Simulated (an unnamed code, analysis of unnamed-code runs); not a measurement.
# A hop of F in Ba2ZnF6 (I4/mmm), charge 0, part 2 of 2

Aim: the barrier of one jump in Ba2ZnF6 (I4/mmm) at charge 0: V_F hop (2.8 Å). The model is a cell of 36 host atoms with 1 F taken out; F is the atom that moves.

unnamed code; plane-wave PAW DFT, LDA; nudged elastic band between two relaxed defect structures.

So far, barrier forward (eV): step 4 (nudged elastic band, charge 0) 0.674.

## Step 5: Single point at the top of the path, LDA

A single point at the top of the band gives the levels near the gap and the populations there.

This step: plane-wave PAW DFT, LDA; single point of a defect supercell on a structure of the LDA path.

Input file q0_M1.top.probe/input.yaml:

```yaml
crystal:
  lattice:
    - [0.0, -8.07388578, 0.0]
    - [8.07388578, 0.0, 0.0]
    - [-2.01847145, 2.01847145, 7.75712518]
  atoms:
    - { symbol: Ba, position: [0.41838568, 0.42051117, 0.70777164] }
    - { symbol: Ba, position: [0.07073552, 0.07490151, 0.29368664] }
[... 1 atom line left out ...]
    - { symbol: F, position: [0.35653718, 0.31004837, 0.25419947] }
[... 12 atom lines left out ...]
    - { symbol: F, position: [0.36621136, 0.6216368, 0.49976642] }
[... 1 atom line left out ...]
    - { symbol: Ba, position: [0.94368538, 0.42321164, 0.7069514] }
[... 2 atom lines left out ...]
    - { symbol: F, position: [0.7775591, 0.30722432, 0.25374363] }
    - { symbol: F, position: [0.70146476, 0.21225587, 0.75325809] }
[... 1 atom line left out ...]
    - { symbol: F, position: [0.66879833, 0.56213164, 0.66397689] }
[... 3 atom lines left out ...]
    - { symbol: Ba, position: [0.58030583, 0.57930069, 0.31383927] }
    - { symbol: Zn, position: [0.7452278, 0.74218088, -0.01946914] }
[... 1 atom line left out ...]
    - { symbol: F, position: [0.70077623, 0.50026632, 0.01566894] }
    - { symbol: F, position: [0.62932249, 0.87675341, 0.51130356] }
    - { symbol: F, position: [0.88446116, 0.62797132, 0.50021287] }
    - { symbol: F, position: [0.4926804, 0.79977445, -0.01075627] }
basis:
  ecutwfc: 420
  xc_grid: 2
hamiltonian:
  xc: lda
kpoints:
  mp_grid: { grid: [1, 1, 1] }
magnetization:
  spin_polarized: true
  initial_magnetization: 1
  spin_locking: { lock_magnetization: hard }
scf:
  occupations: { method: fixed }
  max_iter: 60
output:
  forces: true
  eigenvalues: true
  eigenstates: { localisation: true }
  populations: true
  write_density: true
  write_potential: true
  volumetric_format: npy
  elf: true
checkpoint:
  write: "../q0_M1.top.probe.run"
  compress: false
  write_wavefunctions: false
  write_every: 100000
```

Command:

```console
$ dft run input.yaml --threads 4 --pin off --max-ram 7536MiB --backend cpu --events-out ev --progress --plain --runs-dir out
```

The job ended after 8.9 s (4 threads of Arm Neoverse V1, shared host; peak memory 0.82 GiB).

Read from the output:

```yaml
free_energy: -77530.8315 eV
total_moment: 1 μB
integral_of_the_absolute_spin_density: 1.037 μB
spin_contamination: 5.53e-4
```

From eigenstates.tsv, first k-point; energies on the run's zero. The participation number counts the atoms that a state is spread over, of 35; bands count from 0.

| spin | band | energy (eV) | occupation | participation | largest share on | share |
| --- | --- | --- | --- | --- | --- | --- |
| down | 138 | 5.014 | 1.00 | 4.5 | F25 | 0.40 |
| down | 139 | 5.104 | 1.00 | 5.8 | F25 | 0.34 |
| down | 140 | 5.526 | 1.00 | 12.6 | F31 | 0.14 |
| down | 141 | 5.634 | 1.00 | 10.1 | Zn3 | 0.16 |
| down | 142 | 5.767 | 1.00 | 11.2 | Zn21 | 0.17 |
| down | 143 | 5.814 | 1.00 | 10.5 | Zn12 | 0.21 |
| down | 144 | 10.164 | 0.00 | 12.0 | Zn30 | 0.24 |
| down | 145 | 11.950 | 0.00 | 17.7 | Zn30 | 0.15 |
| down | 146 | 12.286 | 0.00 | 18.4 | Ba20 | 0.13 |
| down | 147 | 12.906 | 0.00 | 24.0 | Ba10 | 0.10 |
| down | 148 | 12.924 | 0.00 | 20.5 | Zn21 | 0.10 |
| up | 139 | 5.092 | 1.00 | 6.0 | F25 | 0.32 |
| up | 140 | 5.486 | 1.00 | 12.8 | F31 | 0.14 |
| up | 141 | 5.617 | 1.00 | 10.2 | Zn21 | 0.16 |
| up | 142 | 5.751 | 1.00 | 10.4 | Zn21 | 0.18 |
| up | 143 | 5.789 | 1.00 | 10.3 | Zn12 | 0.22 |
| up | 144 | 9.911 | 1.00 | 9.8 | Zn30 | 0.27 |
| up | 145 | 11.771 | 0.00 | 19.8 | Zn30 | 0.13 |
| up | 146 | 12.227 | 0.00 | 18.0 | Ba20 | 0.14 |
| up | 147 | 12.865 | 0.00 | 26.0 | Ba10 | 0.09 |
| up | 148 | 12.873 | 0.00 | 24.5 | Ba10 | 0.08 |
| up | 149 | 12.957 | 0.00 | 25.7 | Ba28 | 0.07 |

Under LDA at the zone centre alone, the highest filled state is spin up, spread over 10 of 35 atoms, and the lowest empty one, 0.25 eV above it, is spin down, spread over 12 of 35 atoms.

Valence electrons by atom (Löwdin), nearest atoms first, with the excess over far atoms of the same element, which can also hold differences between inequivalent host sites (the log counts sites from 0):

```
atom  distance from the centre (Å)  electrons  excess
 F25                          0.32      7.752   0.017
 Ba1                          2.42      8.254   0.012
Ba19                          2.47      8.263   0.021
 F17                          2.52      7.766   0.030
 F34                          2.54      7.764   0.029
Ba29                          2.65      8.255   0.013
Zn30                          2.90     10.823   0.286
 F23                          2.99      7.732  -0.003
```

The largest moments in the atoms' spheres: Zn30 0.08, F25 0.02, F24 0.02, F35 0.02, F18 0.02, F31 0.02 μB.

Spin density in the ac plane at fractional y = 0.532, through the centre, with atoms of Ba and F within 0.45 Å of it.

Values in units of 1e-2 e/Å³, 12 rows by 16 columns, each cell a mean:
```
0.1 0.2 0.1 0.0 0.3 0.1 0.1 0.2 0.2 0.1 0.3 1.0 0.2 0.3 0.3 0.1
0.1 0.1 0.1 0.1 0.1 0.1 0.1 0.1 0.2 0.3 0.3 0.5 0.5 0.4 0.2 0.1
0.0 0.0 0.1 0.1 0.0 0.0 0.0 0.0 0.1 0.1 0.1 0.1 0.1 0.1 0.0 0.0
0.0 0.0 0.0 0.0 0.0 0.0 0.1 0.0 0.0 0.0 0.5 0.5 0.0 0.0 0.1 0.1
0.0 0.0 0.0 0.0 0.0 0.0 0.0 0.0 0.0 0.1 0.5 0.1 0.0 0.0 0.0 0.0
0.0 0.0 0.0 0.0 0.0 0.0 0.0 0.0 0.1 0.3 0.4 0.3 0.1 0.0 0.0 0.0
0.0 0.0 0.0 0.0 0.0 0.0 0.0 0.0 0.1 0.2 0.2 0.1 0.1 0.0 0.0 0.0
0.0 0.0 0.0 0.0 0.0 0.0 0.0 0.0 0.0 0.0 0.0 0.0 0.0 0.0 0.0 0.0
0.1 0.1 0.1 0.0 0.0 0.0 0.0 0.1 0.2 0.2 0.2 0.0 0.0 0.0 0.0 0.0
0.1 0.1 0.0 0.0 0.0 0.0 0.0 0.0 0.0 0.0 0.0 0.0 0.0 0.1 0.0 0.0
0.1 0.1 0.1 0.1 0.0 0.0 0.0 0.1 0.1 0.1 0.0 0.0 0.0 0.0 0.1 0.1
0.2 0.2 0.1 0.1 0.7 0.3 0.0 0.1 0.2 0.1 0.5 4.5 1.1 0.1 0.2 0.1
```
Columns run along a (8.1 Å), rows up along c (8.3 Å). Atoms in or near the plane, at fractional coordinates: Ba at (0.07, 0.30), F at (0.30, 0.00), F at (0.67, 0.66), Ba at (0.58, 0.31), F at (0.70, 0.02).

Valence density in the ac plane at fractional y = 0.532, through the centre, with atoms of Ba and F within 0.45 Å of it. It is the smooth field of the valence electrons, not physical close to the nuclei.

Values in e/Å³, 12 rows by 16 columns, each cell a mean:
```
0.1 0.1 0.1 0.6 2.5 1.7 0.3 0.1 0.1 0.2 1.1 1.7 0.5 0.1 0.0 0.1
0.2 0.1 0.1 0.1 0.2 0.1 0.2 0.2 0.2 0.1 0.1 0.1 0.1 0.1 0.1 0.2
0.6 0.2 0.1 0.1 0.1 0.3 0.7 0.8 0.4 0.2 0.3 0.3 0.2 0.2 0.6 0.9
0.5 0.2 0.1 0.1 0.1 0.4 0.8 0.7 0.4 0.8 4.2 4.0 0.7 0.3 0.7 0.9
0.1 0.1 0.1 0.1 0.1 0.2 0.3 0.2 0.2 1.1 4.5 2.7 0.4 0.2 0.3 0.3
0.1 0.1 0.1 0.1 0.1 0.5 0.6 0.2 0.1 0.2 0.3 0.2 0.1 0.3 0.5 0.3
0.2 0.3 0.2 0.1 0.3 0.7 0.6 0.2 0.2 0.4 0.4 0.2 0.2 0.5 0.6 0.3
0.9 1.2 1.0 0.4 0.1 0.2 0.1 0.4 1.0 1.2 1.2 0.5 0.1 0.1 0.2 0.3
1.3 1.1 1.2 0.4 0.1 0.0 0.1 0.7 1.3 1.1 1.2 0.5 0.1 0.0 0.2 0.8
1.1 1.0 0.6 0.1 0.0 0.0 0.1 0.4 0.8 0.9 0.5 0.1 0.1 0.0 0.1 0.6
0.2 0.1 0.1 0.1 0.4 0.6 0.3 0.1 0.1 0.1 0.4 1.2 0.7 0.2 0.1 0.1
0.1 0.0 0.1 0.7 4.3 4.6 0.8 0.1 0.0 0.3 2.7 7.1 2.3 0.2 0.0 0.0
```
Columns run along a (8.1 Å), rows up along c (8.3 Å). Atoms in or near the plane, at fractional coordinates: Ba at (0.07, 0.30), F at (0.30, 0.00), F at (0.67, 0.66), Ba at (0.58, 0.31), F at (0.70, 0.02).

ELF in the ac plane at fractional y = 0.532, through the centre, with atoms of Ba and F within 0.45 Å of it. It is the smooth field of the valence electrons, not physical close to the nuclei.

Values, 12 rows by 16 columns, each cell a mean:
```
0.07 0.03 0.13 0.59 0.75 0.69 0.35 0.05 0.04 0.34 0.67 0.67 0.44 0.10 0.03 0.07
0.29 0.12 0.04 0.13 0.20 0.14 0.27 0.46 0.30 0.07 0.11 0.10 0.05 0.04 0.18 0.31
0.79 0.35 0.05 0.06 0.07 0.49 0.84 0.87 0.65 0.14 0.29 0.40 0.19 0.22 0.76 0.86
0.68 0.18 0.07 0.08 0.12 0.64 0.84 0.77 0.34 0.45 0.74 0.77 0.48 0.29 0.80 0.86
0.12 0.03 0.04 0.03 0.04 0.19 0.28 0.18 0.13 0.68 0.76 0.74 0.32 0.10 0.28 0.29
0.05 0.05 0.08 0.04 0.18 0.51 0.57 0.28 0.06 0.25 0.35 0.21 0.10 0.38 0.52 0.34
0.14 0.28 0.26 0.09 0.34 0.70 0.64 0.23 0.25 0.50 0.50 0.20 0.19 0.62 0.65 0.31
0.75 0.77 0.81 0.47 0.12 0.24 0.15 0.41 0.78 0.68 0.81 0.62 0.11 0.19 0.17 0.35
0.65 0.38 0.82 0.68 0.08 0.02 0.19 0.80 0.71 0.41 0.78 0.63 0.08 0.02 0.29 0.83
0.83 0.82 0.75 0.29 0.03 0.03 0.12 0.62 0.83 0.79 0.54 0.17 0.08 0.03 0.29 0.79
0.31 0.25 0.09 0.15 0.47 0.57 0.32 0.09 0.18 0.16 0.37 0.65 0.64 0.26 0.05 0.19
0.05 0.03 0.10 0.59 0.77 0.78 0.69 0.15 0.04 0.44 0.78 0.72 0.77 0.37 0.03 0.03
```
Columns run along a (8.1 Å), rows up along c (8.3 Å). Atoms in or near the plane, at fractional coordinates: Ba at (0.07, 0.30), F at (0.30, 0.00), F at (0.67, 0.66), Ba at (0.58, 0.31), F at (0.70, 0.02).

## Step 6: Saddle search from image 4

A minimum-mode search from an image of the band needs no end points, and checks the top by another method.

This step: plane-wave PAW DFT, LDA; minimum-mode saddle search in a defect supercell, started from an image of the band.

Input file q0_M1.saddle/input.yaml:

```yaml
crystal:
  lattice:
    - [0.0, -8.07388578, 0.0]
    - [8.07388578, 0.0, 0.0]
    - [-2.01847145, 2.01847145, 7.75712518]
  atoms:
    - { symbol: Ba, position: [0.41838568, 0.42051117, 0.70777164] }
    - { symbol: Ba, position: [0.07073552, 0.07490151, 0.29368664] }
    - { symbol: Zn, position: [0.25732017, 0.249466, 0.00833856] }
    - { symbol: F, position: [0.35653718, 0.31004837, 0.25419947] }
    - { symbol: F, position: [0.18131743, 0.18441214, 0.75779437] }
    - { symbol: F, position: [0.20213565, 0.00301699, 0.00833536] }
    - { symbol: F, position: [0.12459362, 0.36983317, 0.48869263] }
    - { symbol: F, position: [0.38236626, 0.12958185, 0.49642805] }
[... 23 atom lines left out ...]
    - { symbol: F, position: [0.70077623, 0.50026632, 0.01566894] }
    - { symbol: F, position: [0.62932249, 0.87675341, 0.51130356] }
    - { symbol: F, position: [0.88446116, 0.62797132, 0.50021287] }
    - { symbol: F, position: [0.4926804, 0.79977445, -0.01075627] }
basis:
  ecutwfc: 420
  xc_grid: 2
hamiltonian:
  xc: lda
kpoints:
  mp_grid: { grid: [1, 1, 1] }
magnetization:
  spin_polarized: true
  initial_magnetization: 1
  spin_locking: { lock_magnetization: hard }
scf:
  occupations: { method: fixed }
  max_iter: 60
output:
  forces: true
saddle:
  mode_guess:
    - [0.0081, -0.022, 0.0051]
    - [0.0082, -0.0038, 0.0135]
[... 1 atom line left out ...]
    - [0.0175, -0.0341, 0.0298]
[... 12 atom lines left out ...]
    - [-0.0302, -0.0644, 0.0038]
[... 1 atom line left out ...]
    - [0.0028, 0.0099, -0.0091]
[... 2 atom lines left out ...]
    - [-0.0006, 0.0182, 0.0189]
    - [0.0937, 0.0103, -0.0189]
[... 1 atom line left out ...]
    - [0.5512, 0.0007, 0.7961]
[... 3 atom lines left out ...]
    - [0.0373, -0.0005, -0.0514]
    - [-0.0383, -0.0058, 0.0034]
[... 1 atom line left out ...]
    - [0.0214, 0.0158, 0.0346]
    - [0.0132, -0.0055, -0.0049]
    - [-0.044, 0.0538, -0.0037]
    - [-0.0162, -0.0626, -0.0579]
  f_tol: 0.03
  max_steps: 40
  order_check: false
```

Elapsed: 2.6 min, on 4 threads; peak memory 0.82 GiB.

Numbers from this step:

| Property | Result |
| --- | --- |
| free energy | -77530.8321 eV |
| total moment | 1 μB |
| integral of the absolute spin density | 1.036 μB |
| spin contamination | 5.58e-4 |
| barrier forward | 0.6738 eV |
| barrier of band | 0.6744 eV |

This gives 0.674 eV against the band's 0.674 eV: both methods end at the same energy.

## Step 7: Band with another choice: no climbing image

Without a climbing image no image has to sit on the top of the path, so the highest one tends to lie under it.

This step: plane-wave PAW DFT, LDA; nudged elastic band between two relaxed defect structures.

Input file q0_M1.try0/input.yaml:

```yaml
crystal:
  lattice:
    - [0.0, -8.07388578, 0.0]
    - [8.07388578, 0.0, 0.0]
    - [-2.01847145, 2.01847145, 7.75712518]
  atoms:
    - { symbol: Ba, position: [0.42137825, 0.41899123, 0.69899625] }
    - { symbol: Ba, position: [0.07221419, 0.0722695, 0.2939609] }
    - { symbol: Zn, position: [0.25213709, 0.25159058, 0.00314996] }
    - { symbol: F, position: [0.3159054, 0.31515627, 0.24792953] }
    - { symbol: F, position: [0.18862198, 0.1883841, 0.75582695] }
    - { symbol: F, position: [0.19750466, 0.00231942, 0.00172314] }
    - { symbol: F, position: [0.12331268, 0.37168511, 0.49675474] }
    - { symbol: F, position: [0.37395116, 0.12378586, 0.49555608] }
    - { symbol: F, position: [0.00252525, 0.30391069, 0.00278688] }
    - { symbol: Ba, position: [0.41961267, 0.92978082, 0.70055061] }
    - { symbol: Ba, position: [0.07499805, 0.5767618, 0.3031027] }
    - { symbol: Zn, position: [0.2513798, 0.74948532, -3.322e-05] }
    - { symbol: F, position: [0.31473094, 0.80808287, 0.24647797] }
    - { symbol: F, position: [0.18800752, 0.68965967, 0.75364041] }
    - { symbol: F, position: [0.30432221, 0.49779809, -0.00310248] }
    - { symbol: F, position: [0.12336923, 0.87650169, 0.49662199] }
    - { symbol: F, position: [0.38045112, 0.62653592, 0.50883947] }
    - { symbol: F, position: [0.00583119, 0.69480343, 0.0003706] }
    - { symbol: Ba, position: [0.93126176, 0.42132172, 0.7018954] }
    - { symbol: Ba, position: [0.57746033, 0.073846, 0.30174134] }
    - { symbol: Zn, position: [0.74941286, 0.25077843, -0.0001176] }
    - { symbol: F, position: [0.80843757, 0.3150041, 0.24629511] }
    - { symbol: F, position: [0.69018739, 0.18757111, 0.75351548] }
    - { symbol: F, position: [0.80602116, 0.00503075, -0.00105472] }
    - { symbol: F, position: [0.62994076, 0.38174617, 0.50862856] }
    - { symbol: F, position: [0.87525422, 0.1229526, 0.49743901] }
    - { symbol: F, position: [0.49895104, 0.19476884, -0.00051478] }
    - { symbol: Ba, position: [0.9304401, 0.93124522, 0.70345121] }
    - { symbol: Ba, position: [0.57675964, 0.57655356, 0.30033549] }
    - { symbol: Zn, position: [0.74410788, 0.74417426, -0.0216578] }
    - { symbol: F, position: [0.80486998, 0.80467238, 0.2306776] }
    - { symbol: F, position: [0.69095392, 0.49409611, -0.00562891] }
    - { symbol: F, position: [0.62785782, 0.87256647, 0.50921422] }
    - { symbol: F, position: [0.87433057, 0.62981405, 0.50916781] }
    - { symbol: F, position: [0.49469465, 0.80840265, -0.00287113] }
basis:
  ecutwfc: 420
  xc_grid: 2
hamiltonian:
  xc: lda
kpoints:
  mp_grid: { grid: [1, 1, 1] }
magnetization:
  spin_polarized: true
  initial_magnetization: 1
  spin_locking: { lock_magnetization: hard }
scf:
  occupations: { method: fixed }
  max_iter: 60
output:
  forces: true
neb:
  images: 5
  f_tol: 0.05
  climbing: false
  initial_path: idpp
  max_iterations: 30
  order_check: false
  final_atoms:
    - { symbol: Ba, position: [0.42441886, 0.42372138, 0.70924089] }
    - { symbol: Ba, position: [0.07439176, 0.07604087, 0.29858123] }
[... 1 atom line left out ...]
    - { symbol: F, position: [0.35488868, 0.31058423, 0.2532432] }
[... 12 atom lines left out ...]
    - { symbol: F, position: [0.37933209, 0.61652094, 0.50123274] }
    - { symbol: F, position: [0.00158886, 0.69669679, -0.00094087] }
    - { symbol: Ba, position: [0.93850207, 0.42604891, 0.70642547] }
[... 3 atom lines left out ...]
    - { symbol: F, position: [0.69879484, 0.22404508, 0.75008468] }
[... 1 atom line left out ...]
    - { symbol: F, position: [0.68812344, 0.64971015, 0.745027] }
[... 3 atom lines left out ...]
    - { symbol: Ba, position: [0.5753742, 0.57996017, 0.2974202] }
    - { symbol: Zn, position: [0.75044806, 0.74683918, -0.00520883] }
[... 1 atom line left out ...]
    - { symbol: F, position: [0.70249342, 0.50425261, 0.01792544] }
    - { symbol: F, position: [0.62827268, 0.8760886, 0.50597463] }
    - { symbol: F, position: [0.87348297, 0.6205049, 0.49910993] }
    - { symbol: F, position: [0.49992379, 0.80116502, -0.0065002] }
```

It took 3.9 min on 4 threads; peak memory 2.4 GiB; 11 min of CPU time.

The run converged with other settings, drawn as a test and not checked for convergence; the results below rest on the first set.

What was changed: no climbing image.

Its highest image lies 0.68 eV above the start; the sound band gave 0.67 eV.

Here the change did no harm: 0.675 eV against the band's 0.674 eV.

## Step 8: Outcome

```json
{"barrier forward": "0.67 eV", "barrier backward": "0.29 eV", "end less start": "0.38 eV", "hop length": "2.49 Å", "band iterations, as the log counts them": "7", "saddle search from image 4": "0.67 eV"}
```

**Reading.** The top of the band lies 0.67 eV above the start and 0.29 eV above the end. The ends differ by 0.38 eV, so they aren't like places or like states; the smaller barrier is only the way out of the higher one. With an assumed prefactor of 1e13 per second it gives one hop a second along this one path at about 260 K; whether such hops link up through the crystal wasn't checked. Limits: sampling at the zone centre alone can move energies of charged and open-shell states by tenths of an eV or more in cells of this size; periodic copies of the defect are only 8.1 Å apart; LDA makes the gap too small and tends to spread out bound carriers; spin–orbit coupling, which can matter with heavy atoms, is left out.

[Logs are printed without paths, hosts, clocks, repeated set-up lines and the standing remarks that a program may print on its own settings, such as how far it seeks lower states.]

[Hosts, paths, dates, database ids (printed as entryN), source tags and the programs' standing remarks are cut or masked in the printed files.]
